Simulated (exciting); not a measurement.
# Core excitons at the Zr L₃ edge of SrZrO3, part 3 of 3

Wanted: the near-edge spectrum and the bound core excitons at the Zr L₃ edge of SrZrO3.

exciting sodium; X-ray absorption, core-level Bethe-Salpeter equation, exchange and statically screened direct term, Tamm-Dancoff, all-electron LAPW+lo LDA.

So far. Step 6 (Exchange alone): Maxima (height): 2.2 eV (0.54), 5.1 eV (0.49) and 16.7 eV (0.12). The spectrum is that of the independent-particle run within 1 %. Step 7 (Direct term alone): Maxima (height): -2.5 eV (1.00) and 0.3 eV (0.69). The spectrum is that of the singlet run within 1 %.

**9. Another input**

In this try the input is made faulty on purpose, to show what that does.

The input, input.xml:

```
<input>
  <title>SrZrO3</title>
  <structure speciespath="." autormt="false" epslat="1.0e-5">
    <crystal>
      <basevect>7.8931233492 0.0000000000 0.0000000000</basevect>
      <basevect>0.0000000000 7.8931233492 0.0000000000</basevect>
      <basevect>0.0000000000 0.0000000000 8.0785565046</basevect>
    </crystal>
    <species speciesfile="Zr.xml" rmt="2.155">
      <atom coord="0.0000000000 0.0000000000 0.0045990000"/>
    </species>
    <species speciesfile="Sr.xml" rmt="2.371">
      <atom coord="0.5000000000 0.5000000000 0.5589840000"/>
    </species>
    <species speciesfile="O.xml" rmt="1.562">
      <atom coord="0.0000000000 0.5000000000 0.9507080000"/>
      <atom coord="0.5000000000 0.0000000000 0.9507080000"/>
      <atom coord="0.0000000000 0.0000000000 0.4790020000"/>
    </species>
  </structure>
  <groundstate do="skip" xctype="LDA_PW" ngridk="4 4 4" rgkmax="7" gmaxvr="14" nempty="8" swidth="0.001" maxscl="100" epsengy="1e-5"/>
  <xs xstype="BSE" ngridk="2 2 2" ngridq="2 2 2" vkloff="0 0 0" rgkmax="7" nempty="41" gqmax="3" lmaxapwwf="5" lmaxemat="3" broad="0.02903" tevout="true">
    <energywindow intv="79.244 80.861" points="439"/>
    <screening screentype="full" nempty="63"/>
    <BSE xas="true" xasspecies="1" xasatom="1" xasedge="L3" bsetype="singlet" nstlxas="1 37"/>
    <qpointset>
      <qpoint>0 0 0</qpoint>
    </qpointset>
    <plan>
      <doonly task="xsgeneigvec"/>
      <doonly task="writepmatxs"/>
      <doonly task="scrgeneigvec"/>
      <doonly task="scrwritepmat"/>
      <doonly task="screen"/>
      <doonly task="scrcoulint"/>
    </plan>
  </xs>
</input>
```

The input, input.xml for the exchange start (cutoff and plan only):

```
  gqmax="2"
  <plan>
    <doonly task="exccoulint"/>
  </plan>
```

The input, input.xml for the last start (plan only):

```
  <plan>
    <doonly task="bse"/>
  </plan>
```

Command:

```sh
OMP_NUM_THREADS=1 mpirun -n 4 exciting
OMP_NUM_THREADS=1 mpirun -n 4 exciting
OMP_NUM_THREADS=4 exciting
```

Numbers of over 12 decimals in the logs are rounded to 6 here.

The log of the run:

```text
| EXCITING SODIUM started for task xsgeneigvec ( 301)                          =
One-shot GS runs for BSE calculations
One-shot GS runs for k+qmt/2 grids
Info(xsgeneigvec): Generating eigenvectors for Q-point      1
Info(xsgeneigvec): Generation of eigenvectors finished
| EXCITING SODIUM started for task writepmatxs ( 320)                          =
Info(writepmatxs): Momentum matrix elements finished
| EXCITING SODIUM started for task scrgeneigvec ( 401)                         =
One-shot GS runs for BSE calculations
One-shot GS runs for k+qmt/2 grids
[...]
Info(setup_bse_block): Setting up RR part of hamiltonian
Info(setup_bse_block): Singlet spin state
Info(bse): Diagonalizing RR Hamiltonian (TDA)
Info(bse): Invoking Lapack routine ZHEEVR
      1184 eigen solutions found in the interval:
         i1=       1 i2=    1184
Info(bse): Writing excition energies and oscillator strengths to text file.
Info(makespectrum_dist): Making spectrum using formula for coupling with time reversed AR basis.
Info(makespectrum_dist): Using formalism for vanishing momentum transfer.
Info(writederived): Writing quantities derived from the macroscopic dielectric function.
Info(bselauncher): Spectrum finished for iqmt=  1
Info(bselauncher): All done for BSE type singlet
```

Run time: 5.3 min. Hardware: 4 MPI ranks of Intel Xeon at 2.70GHz, shared host.

Wall time by task: xsgeneigvec 9.5 s, writepmatxs 9.6 s, scrgeneigvec 6.7 s, scrwritepmat 7.9 s, screen 57 s, scrcoulint 45 s, exccoulint 2.9 min, bse 3.9 s.

The input has a fault: a coarse mesh through the zone centre samples only symmetric points. In all it changes the k mesh from 3×3×3 to 2×2×2 and mesh offset from shifted to 0 0 0. The spectrum differs from the singlet run by 17 % r.m.s. The highest maximum lies at -2.6 eV (0.94), against -2.5 eV (1.00). The first bright state moves from -2.66 to -2.86 eV. The lowest bare transition of this run lies at 0.00 eV, against 0.25. A coarse mesh samples few band energies, and it inflates the long-range part of the attraction. Symmetric points repeat the same band energies.

```tsv
E (eV)	first run	this run
-8.0	0.03	0.03
-7.0	0.04	0.04
-6.0	0.06	0.06
-5.0	0.11	0.11
-4.0	0.24	0.26
-3.0	0.75	0.78
-2.0	0.74	0.68
-1.0	0.39	0.45
0.0	0.63	0.84
1.0	0.56	0.43
2.0	0.27	0.19
3.0	0.14	0.12
4.0	0.11	0.12
5.0	0.09	0.09
6.0	0.07	0.09
7.0	0.06	0.06
8.0	0.05	0.05
9.0	0.06	0.05
10.0	0.06	0.05
11.0	0.06	0.08
12.0	0.07	0.06
13.0	0.08	0.05
14.0	0.09	0.07
15.0	0.08	0.12
16.0	0.08	0.11
17.0	0.07	0.07
18.0	0.07	0.08
19.0	0.06	0.07
20.0	0.04	0.04
21.0	0.04	0.03
22.0	0.04	0.03
```

**10. From independent particles to the full kernel**

```tsv
level	curve passes 0.15 (eV)	highest maximum (eV)	its height
IP	0.0	2.2	0.54
RPA	0.0	2.2	0.54
direct only	-4.5	-2.5	1.00
singlet	-4.5	-2.5	1.00
```

```tsv
E (eV)	IP	RPA	direct only	singlet
-8.0	0.01	0.01	0.03	0.03
-7.0	0.01	0.01	0.04	0.04
-6.0	0.01	0.01	0.06	0.06
-5.0	0.02	0.02	0.11	0.11
-4.0	0.02	0.02	0.24	0.24
-3.0	0.03	0.03	0.75	0.75
-2.0	0.04	0.04	0.74	0.74
-1.0	0.07	0.07	0.39	0.39
0.0	0.16	0.16	0.63	0.63
1.0	0.37	0.37	0.56	0.56
2.0	0.54	0.54	0.27	0.27
3.0	0.46	0.46	0.14	0.14
4.0	0.38	0.38	0.11	0.11
5.0	0.49	0.49	0.09	0.09
6.0	0.42	0.42	0.07	0.07
7.0	0.33	0.33	0.06	0.06
8.0	0.28	0.28	0.05	0.05
9.0	0.15	0.15	0.06	0.06
10.0	0.10	0.10	0.06	0.06
11.0	0.10	0.10	0.06	0.06
12.0	0.09	0.09	0.07	0.07
13.0	0.09	0.09	0.08	0.08
14.0	0.10	0.10	0.09	0.09
15.0	0.11	0.11	0.08	0.08
16.0	0.11	0.11	0.08	0.08
17.0	0.12	0.12	0.07	0.07
18.0	0.11	0.11	0.07	0.07
19.0	0.12	0.12	0.06	0.06
20.0	0.10	0.10	0.04	0.04
21.0	0.08	0.08	0.04	0.04
22.0	0.07	0.07	0.04	0.04
```

**11. Outcome**

| Item | Value |
| --- | --- |
| absorber and edge | Zr L₃, atom 1 |
| surroundings | 1 O at 2.03 Å, 4 O at 2.10 Å and 1 O at 2.25 Å (distorted octahedral, site symmetry 4mm) |
| first bright state | -2.66 eV from the Kohn–Sham onset, on this mesh |
| highest maximum | -2.5 eV |
| cost of the BSE run | 20 min on 4 MPI ranks of Intel Xeon at 2.70GHz, shared host; the last task ran on as many threads |

**Reading.** Is a core exciton bound? Yes on this mesh: the first bright state (over 5 % of the brightest) lies at -2.66 eV from the Kohn–Sham onset and at -2.91 eV from the lowest bare transition of its own mesh. Changing the half width (eV) from 0.79 to 0.2 alters the spectrum by 92 % r.m.s. Exchange alone changes the independent-particle spectrum by 0.1 % r.m.s. Leaving exchange out of the full kernel changes the spectrum by 0.2 % r.m.s. Binding energies aren't converged on 27 k points, and fine structure above the first lines is partly noise of the mesh. Exchange and the short-range direct term aren't converged in the kernel cutoff. The zero comes from the unshifted 4×4×4 ground-state mesh; it is exact only where the band minimum lies on that mesh. The conduction states carry no spin here, so the exchange coupling to the spinor core hole is only partly held. This core level is treated alone, with no coupling to its spin–orbit partner. The Kohn–Sham onset, 2168 eV, is no photon energy (tabulated edge of the element: 2223 eV): the scale needs a rigid shift. No quasiparticle correction widens the gap or stretches the bands. Vibrations and energy-dependent lifetimes are left out. The structure is a Materials Project entry, computed there, and may be a hypothetical form.

[Banner, clock and machine lines of the logs are left out without a mark of their own.]

[Logs are printed without paths, hosts, clocks, repeated set-up lines and the standing remarks that a program may print on its own settings, such as how far it seeks lower states.]

[Hosts, paths, dates, database ids (printed as entryN), source tags and the programs' standing remarks are cut or masked in the printed files.]
